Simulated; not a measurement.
# SiC (F-43m):In_Si, thermodynamic levels from a 54-atom cell

Aim: at which Fermi levels does In_Si in SiC (F-43m) change its charge? The model is a cell of 54 host atoms with 1 Si taken out and 1 In put in.

Calculated with an electronic-structure code; place-levels on r2SCAN runs: charge-transition levels and formation energies with image-charge correction and potential alignment at the atomic sites; PAW set soft_1.

Experimental background.

For SiC, cubic 3C zincblende (literature value), “Insight into the structural, elastic and electronic properties of a new orthorhombic 6O-SiC polytype” (2020, pmc:7200658) quotes earlier work: band gap (indirect gap) 2.4 eV [literature value; measurement temperature and method not stated].

In doubt: warnings of the run leave room for a lower electronic state (in some of the runs), so energies may not be the lowest and differences between runs may mislead.

**1. Starting point**

The cell holds 54 atoms: 26 Si, 27 C and 1 In. Cell: a = 9.242 Å, b = 9.242 Å, c = 9.242 Å, α = 60.0°, β = 60.0°, γ = 60.0°. It derives from SiC (space group F-43m). Nearest the centre at fractional (0.333, 0.667, 0.667): In35 at 0.00 Å, C30 at 1.89 Å, C34 at 1.89 Å, C36 at 1.89 Å, C18 at 1.89 Å, Si25 at 3.08 Å, Si23 at 3.08 Å, Si13 at 3.08 Å.

Structure file:

```xyz
54
Lattice="0.0000 6.5349 6.5349 6.5349 0.0000 6.5349 6.5349 6.5349 0.0000" Properties=species:S:1:pos:R:3 pbc="T T T"
Si    0.0000    0.0000    0.0000
C     1.0891    1.0891    1.0891
Si    2.1783    2.1783    0.0000
C     3.2674    3.2674    1.0891
Si    4.3566    4.3566    0.0000
C     5.4457    5.4457    1.0891
Si    2.1783    0.0000    2.1783
C     3.2674    1.0891    3.2674
Si    4.3566    2.1783    2.1783
C     5.4457    3.2674    3.2674
Si    6.5349    4.3566    2.1783
C     7.6240    5.4457    3.2674
Si    4.3566    0.0000    4.3566
C     5.4457    1.0891    5.4457
Si    6.5349    2.1783    4.3566
C     7.6240    3.2674    5.4457
Si    8.7132    4.3566    4.3566
C     9.8023    5.4457    5.4457
Si    0.0000    2.1783    2.1783
C     1.0891    3.2674    3.2674
Si    2.1783    4.3566    2.1783
C     3.2674    5.4457    3.2674
Si    4.3566    6.5349    2.1783
C     5.4457    7.6240    3.2674
Si    2.1783    2.1783    4.3566
C     3.2674    3.2674    5.4457
Si    4.3566    4.3566    4.3566
C     5.4457    5.4457    5.4457
Si    6.5349    6.5349    4.3566
C     7.6240    7.6240    5.4457
Si    4.3566    2.1783    6.5349
C     5.4457    3.2674    7.6240
Si    6.5349    4.3566    6.5349
C     7.6240    5.4457    7.6240
In    8.7132    6.5349    6.5349
C     9.8023    7.6240    7.6240
Si    0.0000    4.3566    4.3566
C     1.0891    5.4457    5.4457
Si    2.1783    6.5349    4.3566
C     3.2674    7.6240    5.4457
Si    4.3566    8.7132    4.3566
C     5.4457    9.8023    5.4457
Si    2.1783    4.3566    6.5349
C     3.2674    5.4457    7.6240
Si    4.3566    6.5349    6.5349
C     5.4457    7.6240    7.6240
Si    6.5349    8.7132    6.5349
C     7.6240    9.8023    7.6240
Si    4.3566    4.3566    8.7132
C     5.4457    5.4457    9.8023
Si    6.5349    6.5349    8.7132
C     7.6240    7.6240    9.8023
Si    8.7132    8.7132    8.7132
C     9.8023    9.8023    9.8023
```

The host's dielectric constants go in as inputs: 7.06 for the electrons alone, 10.43 with the ions, computed on the host (DFPT, PBEsol, on the r2SCAN cell), and a cell off the functional's own equilibrium shifts the ionic part.

The cell's shortest repeat is 9.2 Å.

**2. Charge states**

A transition level is the Fermi level at which two charge states cost the same, so each charge needs its own total energy, at its own relaxed structure.

Each atom starts 0.05 Å or so off its site in a random direction: a symmetric start keeps its symmetry, and would miss off-centre moves and Jahn–Teller distortions. Forces are taken on a 2×2×2 shifted mesh. The cell holds 1 electron more than the neutral one, with a uniform background that keeps it neutral on the whole.

The sampling was tested on the host first: at the k-points planned (1x1x1 shifted 0.25 0.25 0.25) its energy lies 0.119 eV an atom from the dense-mesh value, so the final energies take a denser sampling.

One of the inputs; charge, spin and start change from state to state.

Contents of qm1.relax/input.yaml:

```yaml
crystal:
  lattice:
    - [0.0, 2.17829624, 2.17829624]
    - [2.17829624, 0.0, 2.17829624]
    - [2.17829624, 2.17829624, 0.0]
  atoms:
    - { symbol: Si, position: [0.0, 0.0, 0.0] }
    - { symbol: C, position: [0.25, 0.25, 0.25] }
  supercell: [3, 3, 3]
  defects: [{ substitution: { at: 34, symbol: In } }]
total_charge: -1
basis:
  ecutwfc: 500
  xc_grid: 2
hamiltonian:
  xc: r2scan
  pseudopotentials: { kind: paw, paw: { folder: soft_1 } }
kpoints:
  mp_grid: { grid: [2, 2, 2], shift: [0.5, 0.5, 0.5] }
scf:
  occupations: { method: fixed }
  max_iter: 60
output:
  forces: true
  charged_corrections: { epsilon: 7.06, static_epsilon: 10.43 }
relax:
  f_tol: 0.02
  max_steps: 80
  random_displacement: { amplitude: 0.05, seed: 9666 }
checkpoint:
  write: "../qm1.relax.run"
  compress: false
  write_wavefunctions: true
  write_every: 100000
```

The run is started by

```bash
> dft run input.yaml --threads 4 --pin off --max-ram 7536MiB --backend cpu --events-out ev --progress --plain --runs-dir out
```

The run of this state that the levels use, under r2SCAN:

Contents of qm1.point/input.yaml:

```yaml
crystal:
  checkpoint: "../qm1.relax.run"
  host: checkpoint
total_charge: -1
basis:
  ecutwfc: 500
  xc_grid: 2
hamiltonian:
  xc: r2scan
  pseudopotentials: { kind: paw, paw: { folder: soft_1 } }
kpoints:
  mp_grid: { grid: [2, 2, 2], shift: [0.5, 0.5, 0.5] }
scf:
  occupations: { method: fixed }
  max_iter: 60
output:
  forces: true
  eigenvalues: true
  charged_corrections:
    epsilon: 7.06
    static_epsilon: 10.43
    defect_position: [0.333333, 0.666667, 0.666667]
  eigenstates: { localisation: true }
  populations: true
  band_densities: [{ bands: [v1, v1] }, { bands: [c1, c1] }]
  write_density: true
  write_potential: true
  volumetric_format: npy
  elf: true
checkpoint:
  read: "../qm1.relax.run"
  write: "../qm1.point.run"
  compress: false
  write_wavefunctions: false
  write_every: 100000
```

Relaxations under r2SCAN at a 2×2×2 shifted mesh; times on 4 threads of Arm Neoverse V1, shared host:

| charge | moment (μB) | occupations | outcome | steps | largest displacement against the far atoms (Å) | time |
| --- | --- | --- | --- | --- | --- | --- |
| −1 | 0 | fixed | converged | 5 | 0.21 | 2.2 min |
| 0 | 1 | fixed | converged | 9 | 0.24 | 10 min |
| +1 | 0 | fixed | converged | 11 | 0.26 | 7 min |
| +1 | 2 | fixed | converged | 5 | 0.24 | 5.5 min |

Single points under r2SCAN at a 2×2×2 shifted mesh; times on 4 threads of Arm Neoverse V1, shared host:

| charge | moment (μB) | occupations | outcome | time |
| --- | --- | --- | --- | --- |
| −1 | 0 | fixed | converged | 26 s |
| 0 | 1 | fixed | converged | 54 s |
| +1 | 0 | fixed | converged | 33 s |
| +1 | 2 | fixed | converged | 55 s |

Distances (Å) from In35 to the nearest atoms after relaxation with r2SCAN:

| charge | moment (μB) | 1. | 2. | 3. | 4. | 5. | 6. |
| --- | --- | --- | --- | --- | --- | --- | --- |
| −1 | 0 | C 2.10 | C 2.10 | C 2.10 | C 2.10 | Si 3.10 | Si 3.10 |
| 0 | 1 | C 2.08 | C 2.11 | C 2.12 | C 2.13 | Si 3.09 | Si 3.10 |
| +1 | 0 | C 2.07 | C 2.12 | C 2.14 | C 2.15 | Si 3.10 | Si 3.10 |
| +1 | 2 | C 2.13 | C 2.13 | C 2.13 | C 2.13 | Si 3.11 | Si 3.11 |

**3. Levels against the band edges, r2SCAN**

A charged cell interacts with its images and the background, and its potential has another zero than the host's. place-levels removes the first by a point-charge model, screened by the static dielectric constant since the ions have relaxed around the charge, and the second by comparing potentials at atoms far from the defect.

The host is a run of the defect-free crystal in the same cutoffs, grids and k-points, so that basis and sampling errors cancel in part in the differences. The host is run in a cell of 2 atoms on a matching mesh. Its band edges are searched through the zone by a band path, so the gap is smaller than, or equal to, that on the mesh. Chemical potentials are energies per atom of Si (diamond) and In (body-centred tetragonal), run with the same functional and cutoff.

Contents of levels.point.yaml:

```yaml
host:
  run: host.point.run
states: [qm1.point.run, q0_M1.point.run, qp1.point.run, qp1_M2.point.run]
geometry_from:
  qm1.point.run: qm1.relax.run
  q0_M1.point.run: q0_M1.relax.run
  qp1.point.run: qp1.relax.run
  qp1_M2.point.run: qp1_M2.relax.run
  host.point.run: host.relax.run
chemical_potentials:
  Si:
    energy: -639.06578
    dataset: <sha256 of the dataset>
  In:
    energy: -5611.882005
    dataset: <sha256 of the dataset>
epsilon: 7.06
static_epsilon: 10.43
vertical:
  - { from: qm1.point.run, to: qm1.point_neutral.run }
  - { from: qp1.point.run, to: qp1.point_neutral.run }
  - { from: qp1_M2.point.run, to: qp1_M2.point_neutral.run }
```

The run is started by

```bash
> dft place-levels levels.point.yaml -- --threads 4 --pin off --max-ram 7536MiB
```

Numbers of over 12 decimals in the logs are rounded to 6 here.

Log:

```text
[... repeated set-up lines and file paths are left out, and long positions are rounded to six places ...]
(+1/0) 0.026 eV above the valence edge, 1.684 eV under the conduction edge
(0/-1) 0.488 eV above the valence edge, 1.222 eV under the conduction edge
formation energy of charge +1: +4.723 eV with the Fermi level at the valence edge
formation energy of charge 0: +4.749 eV with the Fermi level at the valence edge
formation energy of charge -1: +5.237 eV with the Fermi level at the valence edge
vertical -1 to 0: no energy, since no alignment is typed
  the change from vertical[0].from (qm1.point.run) to vertical[0].to (qm1.point_neutral.run): by its potential at epsilon 7.06 it stands at 0.400 0.744 0.748, with an rms radius of about 2.9 Å (1.8 1.6 1.5 Å across the planes of the cell's vectors); [...]
vertical +1 to 0: no energy, since no alignment is typed
  the change from vertical[1].from (qp1.point.run) to vertical[1].to (qp1.point_neutral.run): by its potential at epsilon 7.06 it stands at 0.433 0.767 0.767, with an rms radius of about 3.2 Å (1.9 1.9 1.8 Å across the planes of the cell's vectors); [...]
vertical +1 to 0: no energy, since no alignment is typed
  the change from vertical[2].from (qp1_M2.point.run) to vertical[2].to (qp1_M2.point_neutral.run): by its potential at epsilon 7.06 it stands at 0.414 0.749 0.752, with an rms radius of about 1.9 Å (1.2 1.2 0.9 Å across the planes of the cell's vectors); [...]
  edges by r2scan, gap 1.710 eV; the host is sampled to repeats of 18.48 Å
  the defect's cells are sampled to repeats of 18.48 Å, like sampling
  charge +1: -29043.3882 eV with its correction of +0.408 eV, at epsilon 10.43, aligned at sites: +0.1663 eV, mean over 19 atomic sites at or beyond 4.62 Å from the defect at [0.3333, 0.6667, 0.6667], with +0.000000 for the charge's moments and without [...]
  charge 0: +0.000 eV for its dipole among its images, +0.000 omitted
  charge -1: -29024.1191 eV with its correction of -0.066 eV, at epsilon 10.43, aligned at sites: +0.3079 eV, mean over 19 atomic sites at or beyond 4.62 Å from the defect at [0.3333, 0.6667, 0.6667], with +0.000000 for the charge's moments and without [...]
  charge +1: states[2] (qp1.point.run) stands 0.081 eV higher, with a moment of 0.00 μB against 2.00
  of states[3] (qp1_M2.point.run): its alignment with the host at atomic sites is doubtful: the mean over the far sites moves by -0.0587 eV from their farther parts to their nearer, more than 0.05 eV. [...]
  of states[1] (q0_M1.point.run): its alignment with the host at atomic sites is doubtful: the mean over the far sites moves by +0.1229 eV from their farther parts to their nearer, more than 0.05 eV. [...]
  of states[0] (qm1.point.run): it parts from the run at its places by a charge that spreads by about 1.8 Å along one vector (1.3 Å or more is wide), by its potential at epsilon 7.06, taken for that of held ions (one typed too small widens it), where the cell [...]
  of states[2] (qp1.point.run): it parts from the run at its places by a charge that spreads by about 1.9 Å along one vector (1.3 Å or more is wide), by its potential at epsilon 7.06, taken for that of held ions (one typed too small widens it), where the cell [...]
  of vertical[0].from (qm1.point.run): it parts from the run at its places by a charge that spreads by about 1.8 Å along one vector (1.3 Å or more is wide), by its potential at epsilon 7.06, taken for that of held ions (one typed too small widens it), where [...]
  of vertical[0].to (qm1.point_neutral.run): band_overlap_at_count; stability_check_not_made
  of vertical[1].from (qp1.point.run): band_overlap_at_count; of the run under geometry_from: band_overlap_at_count; [...]
  of vertical[1].to (qp1.point_neutral.run): band_overlap_at_count; stability_check_not_made
  of vertical[2].from (qp1_M2.point.run): stability_check_not_made
  of vertical[2].to (qp1_M2.point_neutral.run): it set out from the moments of a save, which an earlier run chose (saved_moments_taken); band_overlap_at_count; magnetization_residual_over_threshold; minimisation_begun; stability_check_not_made
```

The job ended after 0.48 s (4 threads of Arm Neoverse V1, shared host).

Levels between the charges placed, in eV above the valence top:

|  | gap (eV) | (+1/0) | (0/−1) |
| --- | --- | --- | --- |
| r2SCAN | 1.71 | 0.03 | 0.49 |

Corrections by state:

| charge | moment (μB) | image terms and alignment (eV) | band filling (eV) | ε used | over the lowest of its charge, as the program ranks them, band filling apart (eV) |
| --- | --- | --- | --- | --- | --- |
| +1 | 2.0 | 0.408 | - | 10.43 | 0.000 |
| 0 | 1.0 | 0.000 | - | - | 0.000 |
| −1 | 0.0 | -0.066 | - | 10.43 | 0.000 |
| +1 | 0.0 | 0.377 | - | 10.43 | 0.081 |

The charged structures listed were also run neutral, and place-levels reads from each pair, by the potential or the spins, how wide the charge is by which they differ; that can be the carrier of either run.

| charge | rms radius (Å) | spread where it is widest against the cell (Å) | wide from (Å) | reading |
| --- | --- | --- | --- | --- |
| +1 | 1.9 | 1.23 | 1.31 | narrow |
| −1 | 2.9 | 1.84 | 1.31 | wide |

The neutral runs of these pairs need not share the spin of the lowest neutral state, and very wide values only mean spread over the cell.

From the program's caveats on the states, each cut to its opening words:

- charge +1 (2 μB): its alignment with the host at atomic sites is doubtful: the mean over the far sites moves by -0.0587 eV from their farther parts to their nearer, more than [...]
- charge +1 (2 μB), 0 (1 μB): flagged: stability check not made
- charge 0 (1 μB): its alignment with the host at atomic sites is doubtful: the mean over the far sites moves by +0.1229 eV from their farther parts to their nearer, more than [...]
- charge 0 (1 μB), +1: filled levels lie above empty ones at the fixed electron count
- charge −1: it parts from the run at its places by a charge that spreads by about 1.8 Å along one vector (1.3 Å or more is wide), by its potential at epsilon 7.06, taken [...]
- charge −1: its alignment with the host at atomic sites is doubtful: the mean over the far sites moves by +0.2888 eV from their farther parts to their nearer, more than [...]
- charge +1: it parts from the run at its places by a charge that spreads by about 1.9 Å along one vector (1.3 Å or more is wide), by its potential at epsilon 7.06, taken [...]
- charge +1: the far atoms show a dipole or second moment of the defect's charge, for which the correction takes or leaves out 0.285 eV: further moments aren't read, and [...]

The host's formation energy from the elements is -0.356 eV per atom; it sets how far the chemical potentials can move.

Limit set by the element alone; other compounds of these elements are not counted. Chemical potentials from the elements' reference states: C 0.00 eV, Si -0.71 eV, In 0.00 eV. Formation energy by charge state (C-rich; gap 1.71 eV):

| charge | at valence top (eV) | at conduction bottom (eV) | correction included (eV) |
| --- | --- | --- | --- |
| +1 | 4.01 | 5.72 | 0.41 |
| 0 | 4.04 | 4.04 | 0.00 |
| −1 | 4.53 | 2.82 | -0.07 |

(Fermi level (eV), lowest formation energy (eV)): (0.00, 4.01), (0.16, 4.04), (0.31, 4.04), (0.47, 4.04), (0.62, 3.90), (0.78, 3.75), (0.93, 3.59), (1.09, 3.44), (1.24, 3.28), (1.40, 3.13), (1.55, 2.97), (1.71, 2.82)

Limit set by the element alone; other compounds of these elements are not counted. Chemical potentials from the elements' reference states: Si 0.00 eV, C -0.71 eV, In 0.00 eV. Formation energy by charge state (Si-rich; gap 1.71 eV):

| charge | at valence top (eV) | at conduction bottom (eV) | correction included (eV) |
| --- | --- | --- | --- |
| +1 | 4.72 | 6.43 | 0.41 |
| 0 | 4.75 | 4.75 | 0.00 |
| −1 | 5.24 | 3.53 | -0.07 |

```
Fermi level (eV)  lowest formation energy (eV)
            0.00                          4.72
            0.16                          4.75
            0.31                          4.75
            0.47                          4.75
            0.62                          4.62
            0.78                          4.46
            0.93                          4.30
            1.09                          4.15
            1.24                          3.99
            1.40                          3.84
            1.55                          3.68
            1.71                          3.53
```

**4. Results**

| Quantity | Value |
| --- | --- |
| gap of the host | 1.71 eV (r2SCAN) |
| level (plus 1/0) | 0.03 eV above the valence top |
| level (0/minus 1) | 0.49 eV above the valence top |
| lowest of the charges placed, just above the valence top (0.02 eV) | +1 |
| lowest of the charges placed, just below the conduction bottom (0.02 eV) | −1 |
| lowest formation energy at mid-gap of the charges run, C-rich | 3.67 eV |
| lowest formation energy at mid-gap of the charges run, Si-rich | 4.38 eV |

**Reading.** Of the charges placed (−1, 0 and +1), the lowest changes at 0.03 eV (+1/0) and 0.49 eV (0/−1) above the valence top, in a gap of 1.71 eV. (+1/0) lies nearer to a band edge than the share of the finite-size correction in it (0.41 eV), and that correction holds for a localised charge alone. (+1/0) lies 0.03 eV from a band edge, less than the doubt on such levels. Charges above +1 and below −1 were not placed, so these runs say nothing of levels that involve them. States placed: +1 at 2 μB and 0 μB; 0 at 1 μB; −1 at 0 μB. Other spin states or structures, where not listed, weren't placed. In is taken at its element; compounds, which aren't counted here, bound the chemical potentials and would shift these formation energies. The program doubts the alignment of potentials for at least one state, a sign that the cell is small. Limits: r2SCAN makes the gap too small and tends to spread out bound carriers; spin–orbit coupling, which can matter with heavy atoms, is left out.

Computed beside measured:

```
                             quantity  measured           r2SCAN
band gap (least gap of the host) (eV)       2.4  1.71 (-0.69 eV)
```

Measured values from pmc:7200658 (2020).

**Verdict.** The band gap is off by -0.69 eV. Local and semilocal functionals usually give gaps below the measured ones. Zero-point and thermal motion shift the measured gap.

[Logs are printed without paths, hosts, clocks, repeated set-up lines and the standing remarks that a program may print on its own settings, such as how far it seeks lower states.]

[Hosts, paths, dates, database ids (printed as entryN), source tags and the programs' standing remarks are cut or masked in the printed files.]

[Where a table of states has a column of steps, it counts the stored structures, which are thinned; the runs took as many ionic steps or more.]

[A defect's name tells the site on which it was built; relaxed atoms can leave that site.]

[For some hosts the program warned that the k-mesh of the response run may be too coarse for force constants and the static dielectric constant; such warnings are not shown here.]
